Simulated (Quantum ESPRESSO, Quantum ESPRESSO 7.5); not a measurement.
**Work function and surface energy of W(100) against thickness**

Wanted: a thickness series of W(100), driven from Python.

Main program and level: Quantum ESPRESSO 7.5; plane-wave DFT, PBE, GBRV ultrasoft pseudopotentials.

Experimental background.

For W (clean (100) face, which reconstructs), “Anisotropic work function of elemental crystals” (2019, arxiv:1902.07811) quotes earlier work: work function (clean (100) face, which reconstructs) 4.65 eV.

Most raw output is cut from this account.

## 1. Starting point

The cell holds 8 atoms: 8 W. Cell: a = 3.160 Å, b = 3.160 Å, c = 26.060 Å, α = 90.0°, β = 90.0°, γ = 90.0°. It derives from W. Vacuum lies along c.

As a file:

```cif
data_structure
_symmetry_space_group_name_H-M 'P 1'
_symmetry_Int_Tables_number 1
_cell_length_a 3.1600
_cell_length_b 3.1600
_cell_length_c 26.0600
_cell_angle_alpha 90.000
_cell_angle_beta 90.000
_cell_angle_gamma 90.000
_cell_volume 260.22
loop_
_atom_site_label
_atom_site_type_symbol
_atom_site_fract_x
_atom_site_fract_y
_atom_site_fract_z
_atom_site_occupancy
W1 W 0.50000 0.50000 0.28780 1
W2 W 0.00000 0.00000 0.34843 1
W3 W 0.50000 0.50000 0.40906 1
W4 W 0.00000 0.00000 0.46969 1
W5 W 0.50000 0.50000 0.53031 1
W6 W 0.00000 0.00000 0.59094 1
W7 W 0.50000 0.50000 0.65157 1
W8 W 0.00000 0.00000 0.71220 1
```

## 2. Running the series

ASE writes the inputs, starts pw.x and reads the results. Under ESM bc1 the zero of energy of a symmetric slab is the vacuum, so the work function is minus the Fermi level.

run.py

```python
import json
import numpy as np
from ase.build import bcc100
from ase.calculators.espresso import Espresso, EspressoProfile

profile = EspressoProfile(command='mpirun -n 4 pw.x -nk 4', pseudo_dir='../pseudo')
pseudopotentials = {'W': 'w_pbe_v1.2.uspp.F.UPF'}
system = {'ecutwfc': 40, 'ecutrho': 200, 'occupations': 'smearing', 'smearing': 'mv', 'degauss': 0.02}


def calculator(name, kpts, **extra):
    data = dict(control=dict(tprnfor=True, verbosity='high', disk_io='none'),
                system=system | extra,
                electrons=dict(conv_thr=1e-07, mixing_beta=0.4, mixing_mode='local-TF',
                               electron_maxstep=100))
    return Espresso(profile=profile, directory=name, pseudopotentials=pseudopotentials, kpts=kpts, input_data=data)


def centre(atoms):
    z = atoms.positions[:, 2]
    atoms.positions[:, 2] -= (z.max() + z.min()) / 2  # ESM wants the slab about z = 0
    return atoms


rows = []
for n in [3, 4, 5, 6, 7, 8]:
    slab = centre(bcc100('W', size=(1, 1, n), a=3.16, vacuum=7.5, periodic=True))
    slab.set_initial_magnetic_moments([0.0] * n)
    slab.calc = calculator(f'n{n}', (10, 10, 1), assume_isolated='esm', esm_bc='bc1')
    energy = slab.get_potential_energy()
    work = -slab.calc.get_fermi_level()
    force = slab.get_forces()[-1, 2]
    rows.append([n, energy, work, force])
    print(f'{n} layers: E = {energy:.5f} eV, work function {work:.3f} eV, force on the top atom {force:+.3f} eV/A')

n, energy = np.array(rows)[:, :2].T
slope, offset = np.polyfit(n[1:], energy[1:], 1)
area = np.linalg.norm(np.cross(*slab.cell[:2]))
gamma = offset / (2 * area) * 16.0218
print(f'bulk energy from the slope {slope:.5f} eV an atom; unrelaxed surface energy {gamma:.3f} J/m^2')
json.dump(dict(rows=rows, slope=slope, gamma=gamma), open('result.json', 'w'))
```

Launch:

```
$ OMP_NUM_THREADS=1 python run.py
```

The job ended after 13 min (4 MPI ranks of Arm Neoverse V2, shared host; peak memory 1.2 GiB).

Numbers from this step:

| Property | Result |
| --- | --- |
| surface energy | 4.336 J/m² |
| work function of the thickest slab | 4.228 eV |

The work function by layers:

```
layers  work function (eV)
  3.00                4.34
  4.00                4.19
  5.00                4.23
  6.00                4.26
  7.00                4.22
  8.00                4.23
```

Force on the top atom along the normal against layers:

| layers | force on the top atom along the normal (eV/Å) |
| --- | --- |
| 3.00 | -1.16 |
| 4.00 | -1.39 |
| 5.00 | -1.38 |
| 6.00 | -1.41 |
| 7.00 | -1.40 |
| 8.00 | -1.37 |

Table of energy less the bulk line's slope by layers:

```
layers  energy less the bulk line's slope (meV)
  3.00                                     5376
  4.00                                     5440
  5.00                                     5368
  6.00                                     5395
  7.00                                     5390
  8.00                                     5429
```

## 3. Running the series: PBE, SSSP efficiency

Level of this step: plane-wave DFT, PBE, SSSP efficiency pseudopotentials (Quantum ESPRESSO 7.5).

run.py is the input of step 2 with these lines changed:

```diff
@@ -6,4 +6,4 @@
 profile = EspressoProfile(command='mpirun -n 4 pw.x -nk 4', pseudo_dir='../pseudo')
-pseudopotentials = {'W': 'w_pbe_v1.2.uspp.F.UPF'}
-system = {'ecutwfc': 40, 'ecutrho': 200, 'occupations': 'smearing', 'smearing': 'mv', 'degauss': 0.02}
+pseudopotentials = {'W': 'W_pbe_v1.2.uspp.F.UPF'}
+system = {'ecutwfc': 45, 'ecutrho': 360, 'occupations': 'smearing', 'smearing': 'mv', 'degauss': 0.02}
```

Launch:

```
$ OMP_NUM_THREADS=1 python run.py
```

It took 16 min on 4 MPI ranks; peak memory 2 GiB.

This step gave:

| Quantity | Value |
| --- | --- |
| surface energy | 4.338 J/m² |
| work function of the thickest slab | 4.215 eV |

Table of work function by layers:

| layers | work function (eV) |
| --- | --- |
| 3.00 | 4.33 |
| 4.00 | 4.18 |
| 5.00 | 4.22 |
| 6.00 | 4.24 |
| 7.00 | 4.21 |
| 8.00 | 4.22 |

The force on the top atom along the normal by layers:

```csv
layers,force on the top atom along the normal (eV/Å)
3.00,-1.15
4.00,-1.39
5.00,-1.38
6.00,-1.42
7.00,-1.41
8.00,-1.37
```

The energy less the bulk line's slope by layers:

```
layers  energy less the bulk line's slope (meV)
  3.00                                     5379
  4.00                                     5443
  5.00                                     5372
  6.00                                     5398
  7.00                                     5393
  8.00                                     5433
```

## 4. The script, with ecutrho = 20

One more run, with a changed input.

Level of this step: plane-wave DFT, PBE, GBRV ultrasoft pseudopotentials (Quantum ESPRESSO 7.5).

run.py is the input of step 2 with these lines changed:

```diff
@@ -7,3 +7,3 @@
 pseudopotentials = {'W': 'w_pbe_v1.2.uspp.F.UPF'}
-system = {'ecutwfc': 40, 'ecutrho': 200, 'occupations': 'smearing', 'smearing': 'mv', 'degauss': 0.02}
+system = {'ecutwfc': 40, 'ecutrho': 20, 'occupations': 'smearing', 'smearing': 'mv', 'degauss': 0.02}
 
@@ -14,3 +14,3 @@
                 electrons=dict(conv_thr=1e-07, mixing_beta=0.4, mixing_mode='local-TF',
-                               electron_maxstep=100))
+                               electron_maxstep=60))
     return Espresso(profile=profile, directory=name, pseudopotentials=pseudopotentials, kpts=kpts, input_data=data)
@@ -25,3 +25,3 @@
 rows = []
-for n in [3, 4, 5, 6, 7, 8]:
+for n in [3, 4, 5]:
     slab = centre(bcc100('W', size=(1, 1, n), a=3.16, vacuum=7.5, periodic=True))
```

Launch:

```
$ OMP_NUM_THREADS=1 python run.py
```

Run time: 2 s. Hardware: 4 MPI ranks; peak memory 0.33 GiB.

The program refused the input before any cycle.

The fault put into the input: a density cutoff under four times the waves' (ecutrho = 20).

ecutrho can't lie under ecutwfc; four times for norm-conserving files and more for ultrasoft ones is the rule.

## 5. Worked from the printed numbers

γ = (E_N − N e_bulk)/(2A). The excess of the thickest slab is 5.429 eV and A = 9.986 Å²: 5.429/(2 × 9.986) × 16.02 = 4.36 J/m² (1 eV/Å² = 16.02 J/m²); the fit's intercept gives 4.34.

## 6. Summary of results

```json
{"work function of the thickest slab, PBE, GBRV ultrasoft": "4.23 eV", "unrelaxed surface energy, PBE, GBRV ultrasoft": "4.34 J/m²", "work function of the thickest slab, PBE, SSSP efficiency": "4.22 eV", "unrelaxed surface energy, PBE, SSSP efficiency": "4.34 J/m²"}
```

In words: The thickest slab gives a work function of 4.23 eV and the series an unrelaxed surface energy of 4.34 J/m² (PBE, GBRV ultrasoft). The work function swings by 0.15 eV over 3 to 8 layers and by 0.01 eV over the last step; confined states crossing the Fermi level and the finite mesh both contribute. From 4 layers on it stays within 0.1 eV. The force on the top atom of the thickest slab points inwards (1.37 eV/Å). The slabs are cut from the bulk at the tabulated lattice constant and not relaxed; the surface energy comes from a straight line through the energies of all but the thinnest slab. Spin-orbit coupling is left out; depending on the atoms that carry the levels of interest, it can split and shift them by tenths of an eV to an eV or more.

Comparison with the measured values:

| quantity | measured | PBE, GBRV | PBE, SSSP efficiency |
| --- | --- | --- | --- |
| work function (clean (100) face, which reconstructs) (eV) | 4.65 | 4.23 (-0.42 eV) | 4.22 (-0.43 eV) |

Measured values from arxiv:1902.07811 (2019).

**Verdict.** The grades are ours: good and fair within 3 and 7 % for the work function. Other measurements of the same face can differ from the value quoted by 0.1 to 0.2 eV.

[Logs are printed without paths, hosts, clocks, repeated set-up lines and the standing remarks that a program may print on its own settings, such as how far it seeks lower states.]

[Hosts, paths, dates, database ids (printed as entryN), source tags and the programs' standing remarks are cut or masked in the printed files.]

[Maps of the electrostatic potential energy from the unnamed code leave out the sawtooth potential of an applied field or a dipole correction, so their vacuum need not be flat; planar profiles and work functions include it.]
